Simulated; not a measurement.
**C_Si (−1) in a 54-atom cell of SiC (F-43m)**

Aim: the structure, spin and electronic states of C_Si in SiC (F-43m) with charge −1. The model is a cell of 54 host atoms with 1 Si taken out and 1 C put in.

Main program and level: unnamed code; plane-wave PAW DFT, r2SCAN and PBEsol; relaxation and single points of a defect supercell at fixed charge in a uniform background.

## Step 1: Starting point

The cell holds 54 atoms: 26 Si and 28 C. Its edges and angles: a = 9.242 Å, b = 9.242 Å, c = 9.242 Å, α = 60.0°, β = 60.0°, γ = 60.0°. It derives from SiC (space group F-43m). Nearest the centre at fractional (0.333, 0.667, 0.667): C35 at 0.00 Å, C18 at 1.89 Å, C30 at 1.89 Å, C36 at 1.89 Å, C34 at 1.89 Å, Si53 at 3.08 Å, Si51 at 3.08 Å, Si47 at 3.08 Å. The cell carries charge −1.

The host's dielectric constants go in as inputs: 7.01 for the electrons alone, 10.34 with the ions, computed on the host (DFPT, PBEsol, on the LDA cell), and a cell off the functional's own equilibrium shifts the ionic part.

The cell's shortest repeat is 9.2 Å.

The run is spin-polarised, with the moment locked to 1 μB.

## Step 2: Geometry, r2SCAN

Each atom starts 0.05 Å or so off its site in a random direction: a symmetric start keeps its symmetry, and would miss off-centre moves and Jahn–Teller distortions. Forces are taken on a 2×2×2 shifted mesh. The cell holds 1 electron more than the neutral one, with a uniform background that keeps it neutral on the whole. The electron count is odd, so at least one spin is unpaired; this run locks the moment at 1 μB.

Contents of qm1_M1.relax/input.yaml:

```yaml
crystal:
  lattice:
    - [0.0, 6.53484224, 6.53484224]
    - [6.53484224, 0.0, 6.53484224]
    - [6.53484224, 6.53484224, 0.0]
  atoms:
    - { symbol: Si, position: [0.0, 0.0, 0.0] }
    - { symbol: C, position: [0.08333333, 0.08333333, 0.08333333] }
    - { symbol: Si, position: [0.0, 0.0, 0.33333333] }
    - { symbol: C, position: [0.08333333, 0.08333333, 0.41666667] }
    - { symbol: Si, position: [0.0, 0.0, 0.66666667] }
    - { symbol: C, position: [0.08333333, 0.08333333, 0.75] }
    - { symbol: Si, position: [0.0, 0.33333333, 0.0] }
    - { symbol: C, position: [0.08333333, 0.41666667, 0.08333333] }
    - { symbol: Si, position: [0.0, 0.33333333, 0.33333333] }
    - { symbol: C, position: [0.08333333, 0.41666667, 0.41666667] }
    - { symbol: Si, position: [0.0, 0.33333333, 0.66666667] }
    - { symbol: C, position: [0.08333333, 0.41666667, 0.75] }
    - { symbol: Si, position: [0.0, 0.66666667, 0.0] }
    - { symbol: C, position: [0.08333333, 0.75, 0.08333333] }
    - { symbol: Si, position: [0.0, 0.66666667, 0.33333333] }
    - { symbol: C, position: [0.08333333, 0.75, 0.41666667] }
    - { symbol: Si, position: [0.0, 0.66666667, 0.66666667] }
    - { symbol: C, position: [0.08333333, 0.75, 0.75] }
    - { symbol: Si, position: [0.33333333, 0.0, 0.0] }
    - { symbol: C, position: [0.41666667, 0.08333333, 0.08333333] }
    - { symbol: Si, position: [0.33333333, 0.0, 0.33333333] }
    - { symbol: C, position: [0.41666667, 0.08333333, 0.41666667] }
    - { symbol: Si, position: [0.33333333, 0.0, 0.66666667] }
    - { symbol: C, position: [0.41666667, 0.08333333, 0.75] }
    - { symbol: Si, position: [0.33333333, 0.33333333, 0.0] }
    - { symbol: C, position: [0.41666667, 0.41666667, 0.08333333] }
    - { symbol: Si, position: [0.33333333, 0.33333333, 0.33333333] }
    - { symbol: C, position: [0.41666667, 0.41666667, 0.41666667] }
    - { symbol: Si, position: [0.33333333, 0.33333333, 0.66666667] }
    - { symbol: C, position: [0.41666667, 0.41666667, 0.75] }
    - { symbol: Si, position: [0.33333333, 0.66666667, 0.0] }
    - { symbol: C, position: [0.41666667, 0.75, 0.08333333] }
    - { symbol: Si, position: [0.33333333, 0.66666667, 0.33333333] }
    - { symbol: C, position: [0.41666667, 0.75, 0.41666667] }
    - { symbol: C, position: [0.33333333, 0.66666667, 0.66666667] }
    - { symbol: C, position: [0.41666667, 0.75, 0.75] }
    - { symbol: Si, position: [0.66666667, 0.0, 0.0] }
    - { symbol: C, position: [0.75, 0.08333333, 0.08333333] }
    - { symbol: Si, position: [0.66666667, 0.0, 0.33333333] }
    - { symbol: C, position: [0.75, 0.08333333, 0.41666667] }
    - { symbol: Si, position: [0.66666667, 0.0, 0.66666667] }
    - { symbol: C, position: [0.75, 0.08333333, 0.75] }
    - { symbol: Si, position: [0.66666667, 0.33333333, 0.0] }
    - { symbol: C, position: [0.75, 0.41666667, 0.08333333] }
    - { symbol: Si, position: [0.66666667, 0.33333333, 0.33333333] }
    - { symbol: C, position: [0.75, 0.41666667, 0.41666667] }
    - { symbol: Si, position: [0.66666667, 0.33333333, 0.66666667] }
    - { symbol: C, position: [0.75, 0.41666667, 0.75] }
    - { symbol: Si, position: [0.66666667, 0.66666667, 0.0] }
    - { symbol: C, position: [0.75, 0.75, 0.08333333] }
    - { symbol: Si, position: [0.66666667, 0.66666667, 0.33333333] }
    - { symbol: C, position: [0.75, 0.75, 0.41666667] }
    - { symbol: Si, position: [0.66666667, 0.66666667, 0.66666667] }
    - { symbol: C, position: [0.75, 0.75, 0.75] }
  host:
    repeats: [3, 3, 3]
    atoms:
      - { symbol: Si, position: [0.0, 0.0, 0.0] }
      - { symbol: C, position: [0.25, 0.25, 0.25] }
total_charge: -1
basis:
  ecutwfc: 500
  xc_grid: 2
hamiltonian:
  xc: r2scan
kpoints:
  mp_grid: { grid: [2, 2, 2], shift: [0.5, 0.5, 0.5] }
magnetization:
  spin_polarized: true
  initial_magnetization: 1
  spin_locking: { lock_magnetization: hard }
scf:
  occupations: { method: fixed }
  max_iter: 60
output:
  forces: true
  charged_corrections:
    epsilon: 7.01
    static_epsilon: 10.34
    defect_position: [0.333333, 0.666667, 0.666667]
relax:
  f_tol: 0.02
  max_steps: 80
  random_displacement: { amplitude: 0.05, seed: 1925 }
checkpoint:
  write: "../qm1_M1.relax.run"
  compress: false
  write_wavefunctions: true
  write_every: 100000
```

Launch:

```
$ dft run input.yaml --threads 4 --pin off --max-ram 7536MiB --backend cpu --events-out ev --progress --plain --runs-dir out
```

Numbers of over 12 decimals in the logs are rounded to 6 here.

Log:

```text
[... repeated set-up lines and file paths are left out, and long positions are rounded to six places ...]
Warning: This run holds its total moment fixed (magnetization.spin_locking.lock_magnetization: hard) and mixes its density by anderson or broyden (scf.mixing.algorithm, typed or taken by auto). [...]
Engine: dft, aarch64-unknown-linux-gnu
Pseudopotentials: kind: paw
Pseudopotential: Si, paw, valence charge 4, recommended cutoff 500 eV (meta_gga), Si.paw
Pseudopotential: C, paw, valence charge 4, recommended cutoff 500 eV (meta_gga), C.paw
Functional definition: r2SCAN
  parameter k0 = 0.174
  parameter k1 = 0.065
  parameter a1 = 4.9479
  exchange = r2scan_x(k0 = k0, k1 = k1, a1 = a1)
  correlation = r2scan_c
Crystal: 54 atoms, lattice volume = 558.130 Å³
Basis set: ecut = 500 eV, 14163 PW (Γ), exchange–correlation on 144×144×144 points (8 copies of the dense FFT grid, shifted against one another)
Bands: 163, of which v1, the nominal top of the filled ones, is band 109 counted from 1 (108 counted from 0)
Symmetry: 1 space group operations
k-points: 4 of 8 (time reversal used)
Non-local potential: Si, projectors of the file, l = 0: 2, l = 1: 2, l = 2: 2
Non-local potential: C, projectors of the file, l = 0: 2, l = 1: 2, l = 2: 1
PAW form: soft (Blöchl's): semilocal exchange-correlation on the pseudo side does not see the compensation charge
PAW frozen core: Si, regenerated for the run's functional (the file was generated under x = pbe(κ = 0.804, μ = 0.219515), c = pbe(β = 0.066725))
PAW frozen core: C, regenerated for the run's functional (the file was generated under x = pbe(κ = 0.804, μ = 0.219515), c = pbe(β = 0.066725))
PAW one-centre angular grid: Si, 302 points (default); XC on 160 Gauss nodes
PAW one-centre angular grid: C, 302 points (default); XC on 239 of its mesh's 2573 points in the sphere
Initial density: superposition of atomic densities (chi_scale 0.1, normalization cell)
Starting moments: Σ|m| = 1 μB on 54 of 54 sites
Initial wavefunctions: pseudopotential atomic-orbital guess
Functional: x = r2scan, c = r2scan; τ floored in thin density (d = 2e-4 eV/Å³)
SCF iter   1: F=—  HF=-23692.747895 eV  |F-HF|=—  |Δ(HF+E_count)|=         —  Δρ=7.12e-2 (↑7.00e-2 ↓7.12e-2)  dr2=1.37e2  dr2_τ=3.80e0  dr2_m=4.58e-3  M=1.000 μB ∫|m|=1.000 μB  β_m=1.20  ethr=3.10e-3  ⟨swp⟩=4.9  Hψ=4543  notcnv=0  defer=411
preconditioner: auto → Resta (q_TF=auto, 2.331 Å⁻¹)  ε∞=3.9  [insulator: Δε(μ)=0.293 eV  Ē_g=13.538 eV  n_scr=112 (ndim 8)  ℏωp=23.2 eV  f_vac=0.000  ε∞_Penn≈3.9]
spin=Collinear: Resta preconditioning applied to the charge; magnetization (m = ρ↑ − ρ↓) channel mixes plain (no charge-response kernel on spin).
SCF iter   2: F=—  HF=-23668.020339 eV  |F-HF|=—  |Δ(HF+E_count)|=    2.47e1  Δρ=4.12e-2 (↑4.11e-2 ↓4.12e-2)  dr2=4.47e1  dr2_τ=3.10e-1  dr2_m=1.10e-4  M=1.000 μB ∫|m|=1.014 μB  β_m=1.20  ethr=3.10e-3  ⟨swp⟩=3.0  Hψ=2296  notcnv=0  defer=415  κ⁻¹=1.0e0(r=1)
SCF iter   3: F=—  HF=-23659.872963 eV  |F-HF|=—  |Δ(HF+E_count)|=    8.15e0  Δρ=1.60e-2 (↑1.60e-2 ↓1.60e-2)  dr2=4.25e0  dr2_τ=1.67e-2  dr2_m=9.01e-5  M=1.000 μB ∫|m|=1.041 μB  β_m=1.20  ethr=3.10e-3  ⟨swp⟩=3.0  Hψ=2071  notcnv=0  defer=415  κ⁻¹=7.6e-2(r=2)
SCF iter   4: F=—  HF=-23660.179840 eV  |F-HF|=—  |Δ(HF+E_count)|=   3.07e-1  Δρ=1.03e-2 (↑1.03e-2 ↓1.03e-2)  dr2=1.36e0  dr2_τ=7.84e-3  dr2_m=4.76e-5  M=1.000 μB ∫|m|=1.038 μB  β_m=1.20  ethr=1.96e-3  ⟨swp⟩=2.9  Hψ=1922  notcnv=0  defer=419  κ⁻¹=4.7e-3(r=3)
SCF iter   5: F=—  HF=-23660.401909 eV  |F-HF|=—  |Δ(HF+E_count)|=   2.22e-1  Δρ=2.15e-3 (↑2.15e-3 ↓2.14e-3)  dr2=8.39e-2  dr2_τ=7.91e-4  dr2_m=4.63e-5  M=1.000 μB ∫|m|=1.029 μB  β_m=1.20  ethr=6.29e-4  ⟨swp⟩=2.9  Hψ=1671  notcnv=0  defer=418  κ⁻¹=2.9e-4(r=4)
SCF iter   6: F=—  HF=-23660.410736 eV  |F-HF|=—  |Δ(HF+E_count)|=   8.83e-3  Δρ=6.21e-4 (↑5.86e-4 ↓6.21e-4)  dr2=6.36e-3  dr2_τ=1.02e-4  dr2_m=2.93e-5  M=1.000 μB ∫|m|=1.034 μB  β_m=1.20  ethr=3.86e-5  ⟨swp⟩=2.4  Hψ=1643  notcnv=0  defer=420  κ⁻¹=3.2e-5(r=5)
SCF iter   7: F=—  HF=-23660.410894 eV  |F-HF|=—  |Δ(HF+E_count)|=   1.58e-4  Δρ=4.70e-4 (↑4.70e-4 ↓4.67e-4)  dr2=2.58e-3  dr2_τ=2.04e-5  dr2_m=1.70e-6  M=1.000 μB ∫|m|=1.032 μB  β_m=1.20  ethr=2.93e-6  ⟨swp⟩=3.0  Hψ=2159  notcnv=0  defer=420  κ⁻¹=7.3e-6(r=6)
SCF iter   8: F=—  HF=-23660.411344 eV  |F-HF|=—  |Δ(HF+E_count)|=   4.50e-4  Δρ=1.10e-4 (↑9.85e-5 ↓1.10e-4)  dr2=1.72e-4  dr2_τ=1.16e-6  dr2_m=3.51e-6  M=1.000 μB ∫|m|=1.032 μB  β_m=1.20  ethr=1.19e-6  ⟨swp⟩=2.0  Hψ=1792  notcnv=0  defer=420  κ⁻¹=9.8e-7(r=7)
SCF iter   9: F=—  HF=-23660.411437 eV  |F-HF|=—  |Δ(HF+E_count)|=   9.33e-5  Δρ=4.55e-5 (↑4.30e-5 ↓4.55e-5)  dr2=4.05e-5  dr2_τ=3.19e-7  dr2_m=2.57e-7  M=1.000 μB ∫|m|=1.032 μB  β_m=1.20  ethr=7.91e-8  ⟨swp⟩=3.0  Hψ=1877  notcnv=0  defer=420  κ⁻¹=3.0e-7(r=8)
SCF iter  10: F=—  HF=-23660.411431 eV  |F-HF|=—  |Δ(HF+E_count)|=   6.17e-6  Δρ=1.74e-5 (↑1.67e-5 ↓1.74e-5)  dr2=4.41e-6  dr2_τ=3.04e-8  dr2_m=1.01e-7  M=1.000 μB ∫|m|=1.032 μB  β_m=1.20  ethr=4.61e-9  ⟨swp⟩=4.0  Hψ=3663  notcnv=0  κ⁻¹=1.3e-7(r=8)
SCF iter  11: F=-23660.411427 eV  HF=-23660.411428 eV  |F-HF|=1.15e-6  |Δ(HF+E_count)|=   2.67e-6  Δρ=9.56e-6 (↑9.56e-6 ↓9.21e-6)  dr2=1.40e-6  dr2_τ=9.24e-9  dr2_m=1.57e-8  M=1.000 μB ∫|m|=1.032 μB  ethr=2.03e-9  ⟨swp⟩=3.0  Hψ=2833  notcnv=0
SCF 1 converged in 11 iterations: F = -23660.411427 eV  dr2 = 1.40e-6
  greatest PAW one-centre occupation: 0.668 electrons in one spin orbital (limit 2), on the C atom at site 9 (counted from 0), in its partial waves of l = 0
relax step   1: F+E_penalty+E_count = -23660.41142704 eV  Δ(F+E_penalty+E_count) = +0.000e0 eV  max|allowed force component| = 2.410e0 eV/Å  Δτ_max = 0.0000 Å  (11 SCF iters, dr2 threshold 1.00e-5 eV, accepted)
[... the SCF cycles and remarks between the steps are left out from here to the last step ...]
relax step   2: F+E_penalty+E_count = -23662.28328042 eV  Δ(F+E_penalty+E_count) = -1.872e0 eV  max|allowed force component| = 1.374e0 eV/Å  Δτ_max = 0.1373 Å  (7 SCF iters, dr2 threshold 1.00e-4 eV, accepted)
relax step   3: F+E_penalty+E_count = -23662.94538197 eV  Δ(F+E_penalty+E_count) = -6.621e-1 eV  max|allowed force component| = 1.017e-1 eV/Å  Δτ_max = 0.1014 Å  (7 SCF iters, dr2 threshold 1.00e-4 eV, accepted)
relax step   4: F+E_penalty+E_count = -23662.94931129 eV  Δ(F+E_penalty+E_count) = -3.929e-3 eV  max|allowed force component| = 2.168e-2 eV/Å  Δτ_max = 0.0093 Å  (7 SCF iters, dr2 threshold 6.47e-7 eV, accepted)
SCF iter   1: F=—  HF=-23662.949627 eV  |F-HF|=—  |Δ(HF+E_count)|=         —  Δρ=5.93e-5 (↑5.77e-5 ↓5.93e-5)  dr2=1.15e-4  dr2_τ=1.95e-5  dr2_m=5.46e-8  M=1.000 μB ∫|m|=1.030 μB  β_m=1.20  ethr=6.54e-7  ⟨swp⟩=4.0  Hψ=2462  notcnv=0  defer=419
SCF iter   2: F=—  HF=-23662.949634 eV  |F-HF|=—  |Δ(HF+E_count)|=   7.54e-6  Δρ=4.01e-5 (↑4.00e-5 ↓4.01e-5)  dr2=4.64e-5  dr2_τ=7.74e-8  dr2_m=4.26e-9  M=1.000 μB ∫|m|=1.030 μB  β_m=1.20  ethr=5.30e-8  ⟨swp⟩=1.2  Hψ=1451  notcnv=0  defer=384  κ⁻¹=1.0e0(r=1)
SCF iter   3: F=—  HF=-23662.949375 eV  |F-HF|=—  |Δ(HF+E_count)|=   2.59e-4  Δρ=2.03e-5 (↑2.02e-5 ↓2.03e-5)  dr2=9.70e-6  dr2_τ=2.44e-8  dr2_m=6.17e-10  M=1.000 μB ∫|m|=1.030 μB  β_m=1.20  ethr=2.14e-8  ⟨swp⟩=2.0  Hψ=1542  notcnv=0  defer=384  κ⁻¹=1.6e-1(r=2)
SCF iter   4: F=—  HF=-23662.949374 eV  |F-HF|=—  |Δ(HF+E_count)|=   1.13e-6  Δρ=7.31e-6 (↑7.28e-6 ↓7.31e-6)  dr2=1.31e-6  dr2_τ=3.08e-9  dr2_m=2.98e-10  M=1.000 μB ∫|m|=1.030 μB  β_m=1.20  ethr=4.47e-9  ⟨swp⟩=2.0  Hψ=1572  notcnv=0  defer=384  κ⁻¹=4.2e-3(r=3)
SCF iter   5: F=—  HF=-23662.949374 eV  |F-HF|=—  |Δ(HF+E_count)|=   2.48e-8  Δρ=2.58e-6 (↑2.57e-6 ↓2.58e-6)  dr2=1.33e-7  dr2_τ=1.86e-9  dr2_m=2.91e-10  M=1.000 μB ∫|m|=1.030 μB  β_m=1.20  ethr=6.06e-10  ⟨swp⟩=2.0  Hψ=1786  notcnv=0  defer=384  κ⁻¹=1.3e-3(r=4)
SCF iter   6: F=-23662.949374 eV  HF=-23662.949374 eV  |F-HF|=6.04e-10  |Δ(HF+E_count)|=   2.15e-8  Δρ=1.66e-6 (↑1.66e-6 ↓1.65e-6)  dr2=5.31e-8  dr2_τ=1.82e-10  dr2_m=3.78e-11  M=1.000 μB ∫|m|=1.030 μB  ethr=4.61e-11  ⟨swp⟩=3.0  Hψ=2992  notcnv=0
SCF 5 converged in 6 iterations: F = -23662.949374 eV  dr2 = 5.31e-8
relax step   5: F+E_penalty+E_count = -23662.94937397 eV  Δ(F+E_penalty+E_count) = -6.268e-5 eV  max|allowed force component| = 1.431e-2 eV/Å  Δτ_max = 0.0016 Å  (6 SCF iters, accepted)
NSCF: frozen V_eff on 4 k-points
the band table was solved once a step of the walk had ended and its energy, with any forces and stress, was formed, with the checks that follow a solve (7359 applications of the Hamiltonian). They found nothing against the state; [...]
iter 1 solved again at ethr=2.46e-11 eV; its pass at ethr=3.10e-3 eV (dr2=5.34e-8 eV) is discarded
SCF iter   1: F=—  HF=-23662.949374 eV  |F-HF|=—  |Δ(HF+E_count)|=         —  Δρ=1.66e-6 (↑1.66e-6 ↓1.65e-6)  dr2=5.33e-8  dr2_τ=1.82e-10  dr2_m=3.75e-11  M=1.000 μB ∫|m|=1.030 μB  β_m=1.20  ethr=2.46e-11  ⟨swp⟩=1.0  Hψ=3640  notcnv=0
SCF iter   2: F=-23662.949374 eV  HF=-23662.949374 eV  |F-HF|=3.00e-9  |Δ(HF+E_count)|=   2.32e-9  Δρ=1.19e-6 (↑1.19e-6 ↓1.19e-6)  dr2=2.76e-8  dr2_τ=1.00e-10  dr2_m=3.55e-12  M=1.000 μB ∫|m|=1.030 μB  ethr=2.45e-11  ⟨swp⟩=3.0  Hψ=2250  notcnv=0
SCF 6 converged in 2 iterations: F = -23662.949374 eV  dr2 = 2.76e-8
NSCF: frozen V_eff on 4 k-points
the band table was solved once a step of the walk had ended and its energy, with any forces and stress, was formed, with the checks that follow a solve (4689 applications of the Hamiltonian). They found nothing against the state; [...]
SCF converged after 2 iterations
Stability not checked: this state was not tested for a lower state beside it, because the mixer in use, unlike msr1, does not test its closes by its own steps (another_mixer; see scf.mixing.algorithm and scf.lower_state_search)
Magnetization: 1.0000 μB (109.0000 up, 108.0000 down)
Absolute magnetization: 1.0336 μB (∫|ρ↑−ρ↓|, with the PAW one-centre terms)
Spin contamination: 0.0008 ħ² per cell (⟨S²⟩ above its minimum at these occupations)
Per-site moments (μB) at R_I (Å): [(0.00442743, 0.777713), (0.00172324, 0.777849), (0.00451055, 0.777849), [... 51 left out ...]
Free energy (F): -23662.949374 eV
Harris-Foulkes:  -23662.949374 eV  (|F-HF|=3.00e-9)
Internal energy: -23662.949374 eV  (E = F + TS)
E sigma→0 (E₀):  -23662.949374 eV
Fermi energy:    11.706730 (↑ 11.931954, ↓ 9.165036) eV
--- Per-component energies (eV) ---
  E_band       = 660.032312
  E_kinetic    = 3704.682278
  E_local      = -2888.403916  (includes V_loc(G=0)·N_el)
  E_nonlocal   = 1360.816662
  E_hartree    = 898.187635
  E_xc         = -2731.222687
  E_vxc        = -3217.877419  (∫ρ·V_xc dr)
  E_paw        = -16326.823629  (= ΣΔE_a)
  E_vpaw       = -247.954636  (= ΣTr[D̂ρ^β])
  E_aug_tail   = 0.000219  (compensation charges beyond the density's cutoff)
  E_vtau       = 152.394058  (kinetic-family band-sum trace: ∫τ·v_τ [+ j·A + Jᵃ·Aᵃ] dr)
  E_ewald      = -7677.505013
  E_core_change = -2.680922  (= ΣΔE_core)
  E_smearing   = -0.000000  (= −TS)
  E_closure    = -0.000000  (closes the sum)
  E_deformation_potential = -17.858871  (in the stress; not in F)
  Σ components = -23662.949374   (vs F -23662.949374, Δ=0.00e0)
--- Forces (eV/Å), atoms counted from 1 ---
  atom   1  Si    -0.00044457     0.00157762    -0.00126062
  atom   2  C     -0.00130045     0.00146454     0.00261465
  [... 14 atoms left out ...]
  atom  17  Si    -0.01105519    -0.00084737     0.00120752
  atom  18  C      0.00406171     0.00191379     0.00314342
  [... 2 atoms left out ...]
  atom  21  Si     0.00709687     0.00438588    -0.00416284
  [... 7 atoms left out ...]
  atom  29  Si     0.00168213    -0.01427462     0.00246690
  atom  30  C      0.00172609     0.00675447     0.00052556
  [... 2 atoms left out ...]
  atom  33  Si     0.00305132     0.00410889    -0.01122140
  atom  34  C     -0.00421043     0.00236137     0.00958567
  atom  35  C     -0.00812441    -0.00538297    -0.00539519
  atom  36  C     -0.00376201     0.00414199     0.00684501
  [... 14 atoms left out ...]
  atom  51  Si     0.00429651     0.00164091    -0.00567034
  [... 3 atoms left out ...]
  max |Σ_I F_I| component: 1.31e-3 eV/Å
--- Charged-cell corrections in eV (Makov–Payne, q = -1.000 e, ε = 10.340) ---
  F (periodic)     = -23662.949374  (uncorrected; the corrections below are reported, never added to it)
  E_corr1          = +0.244266  (monopole, q²α_M/2εL)
  F Makov-Payne    = -23662.705108  (F + E_corr1; no measured alignment; for a localised charge, not one spread in a band: unchecked)
  no potential alignment in this run, which stands beside a crystal: run the host's input off dft write-host-input, and read the two finished runs by dft place-levels (neither reads a slab, a wire or a sheet, whose cell leaves a vacuum)
--- Band table (eV; the first three rows and the last of 8) ---
  k-point 0 ↑: bands = ["-6.9645", "-5.9885", "-5.4542", "-5.0268", [... 155 left out ...] "17.6943", "18.0290", "18.0292", "18.2232"]
  k-point 1 ↑: bands = ["-6.6689", "-6.2209", "-5.8426", "-5.5271", [... 155 left out ...] "17.7825", "17.7907", "17.8582", "17.9112"]
  [... further k-points left out ...]
--- Relaxed structure (5 steps of the walk, 5 accepted, 0 SCFs on fresh bases) ---
  F+E_penalty+E_count = -23662.94937397 eV   max|allowed force component| = 1.431e-2 eV/Å
  atoms:
    - { symbol: Si, position: [-0.000471, 4.557558096255439e-6, 0.000274] }
    - { symbol: C, position: [0.082941, 0.083337, 0.083612] }
    [... 14 atoms left out ...]
    - { symbol: Si, position: [0.004395, 0.665546, 0.665835] }
    - { symbol: C, position: [0.107411, 0.741945, 0.742232] }
    [... 2 atoms left out ...]
    - { symbol: Si, position: [0.331856, -0.002713, 0.338581] }
    [... 7 atoms left out ...]
    - { symbol: Si, position: [0.331669, 0.338275, 0.665840] }
    - { symbol: C, position: [0.408051, 0.441321, 0.742225] }
    [... 2 atoms left out ...]
    - { symbol: Si, position: [0.331652, 0.665562, 0.338558] }
    - { symbol: C, position: [0.408013, 0.741964, 0.441630] }
    - { symbol: C, position: [0.332781, 0.666722, 0.666996] }
    - { symbol: C, position: [0.407940, 0.741882, 0.742185] }
    [... 14 atoms left out ...]
    - { symbol: Si, position: [0.663391, 0.665746, 0.338598] }
    [... 3 atoms left out ...]
```

The job ended after 5.2 min (4 threads of Arm Neoverse V1, shared host; peak memory 3.3 GiB).

Relaxation path:

| step | energy less that of the first step (eV) | largest force component (eV/Å) |
| --- | --- | --- |
| 1 | 0.0000 | 2.4098 |
| 2 | -1.8719 | 1.3739 |
| 3 | -2.5340 | 0.1017 |
| 4 | -2.5379 | 0.0217 |
| 5 | -2.5379 | 0.0143 |

The atoms that moved most (Å, from the sites as typed, ahead of the random displacement, the mean shift of all atoms taken out):

| atom | dx | dy | dz | length |
| --- | --- | --- | --- | --- |
| C34 | 0.108 | 0.108 | -0.106 | 0.186 |
| C30 | 0.108 | -0.106 | 0.108 | 0.186 |
| C18 | -0.106 | 0.108 | 0.108 | 0.185 |
| C36 | -0.107 | -0.107 | -0.107 | 0.185 |
| Si13 | -0.025 | 0.014 | 0.026 | 0.038 |
| Si5 | -0.025 | 0.026 | 0.014 | 0.038 |
| Si25 | 0.014 | -0.025 | 0.026 | 0.038 |
| Si51 | 0.026 | 0.014 | -0.025 | 0.038 |

The largest force component ends at 0.0143 eV/Å, within the tolerance of 0.02 eV/Å. The energy fell by 2.54 eV, counted from the randomly displaced start.

Neighbours of C35 at the end:

| atom | distance (Å) |
| --- | --- |
| C34 | 1.701 |
| C18 | 1.701 |
| C30 | 1.701 |
| C36 | 1.702 |
| Si13 | 3.044 |
| Si5 | 3.045 |
| Si25 | 3.045 |
| Si21 | 3.045 |
| Si51 | 3.045 |
| Si47 | 3.045 |
| Si17 | 3.046 |
| Si29 | 3.046 |
| Si33 | 3.046 |
| Si23 | 3.047 |
| Si31 | 3.047 |
| Si53 | 3.047 |

Among the atoms that came to bonding distance: C18–C35 1.70 Å (from 1.89); C30–C35 1.70 Å (from 1.89); C34–C35 1.70 Å (from 1.89).

(Part 1 of 2 ends here.)

[Logs are printed without paths, hosts, clocks, repeated set-up lines and the standing remarks that a program may print on its own settings, such as how far it seeks lower states.]

[Hosts, paths, dates, database ids (printed as entryN), source tags and the programs' standing remarks are cut or masked in the printed files.]

[A defect's name tells the site on which it was built; relaxed atoms can leave that site.]

[For some hosts the program warned that the k-mesh of the response run may be too coarse for force constants and the static dielectric constant; such warnings are not shown here.]
